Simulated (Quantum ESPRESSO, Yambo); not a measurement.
Four G0W0 runs on LiH (Fm-3m).

The database entry behind the starting cell differs from later determinations by our own check (the deuteride, about 0.2 % short), so it need not match the best structure at ambient conditions.

It takes space group Fm-3m (No. 225, cubic). The conventional cell has a = 4.074 Å, b = 4.074 Å, c = 4.074 Å, α = 90.00°, β = 90.00°, γ = 90.00°. Nearest to Li lie 6 H at 2.04 Å. H has 6 Li at 2.04 Å nearest. Farther neighbours are not listed.

```
Li H
1.0
     0.00000    2.03675    2.03675
     2.03675    0.00000    2.03675
     2.03675    2.03675    0.00000
Li H
1 1
Direct
  0.00000 0.00000 0.00000
  0.50000 0.50000 0.50000
```

The cell and positions come from the Crystallography Open Database and are kept as given unless a step says otherwise.

Program: Yambo 5.3.0; PBE start, 4×4×4 mesh, Godby-Needs plasmon pole.

```csv
bands,screening cutoff (eV),gap on the mesh (eV)
52,210.9,4.827
201,210.9,4.875
52,353.7,4.832
```

Question: If the two steps added up, what gap would 201 bands at 353.7 eV give? Do they add up?

From the first row, the second adds +0.048 eV and the third +0.005 eV, so the sum predicts 4.827 +0.048 +0.005 = 4.880 eV. The run gave 4.893 eV, +0.013 eV from that. The steps nearly add up here.

Limits: not at the basis limit; coarse k mesh.

Measured cost of this study's runs, whether or not they are used above (PBE, LiH, 2 atoms, cutoff 66 Ry), all on 8 MPI ranks of Arm Neoverse V1, shared host:

| program | run | k-mesh | bands | wall time |
| --- | --- | --- | --- | --- |
| Quantum ESPRESSO's pw.x | SCF | 8×8×8 | – | 1.2 s |
| Quantum ESPRESSO's pw.x | states at fixed density | 4×4×4 | 201 | 4.1 s |

Each time is that of one step. Some steps read the files of earlier runs, which need not all be listed here.

[Paths, hosts, dates, memory and timing lines, banners, echoed tables and standing remarks are left out of the program output.]

[Logs are printed without paths, hosts, clocks, repeated set-up lines and the standing remarks that a program may print on its own settings, such as how far it seeks lower states.]

[Runs of the session that timed out or met a known fault of the program may be left out.]

[Hosts, paths, dates, database ids (printed as entryN), source tags and the programs' standing remarks are cut or masked in the printed files.]

[This study's Quantum ESPRESSO runs used version 7.5.]
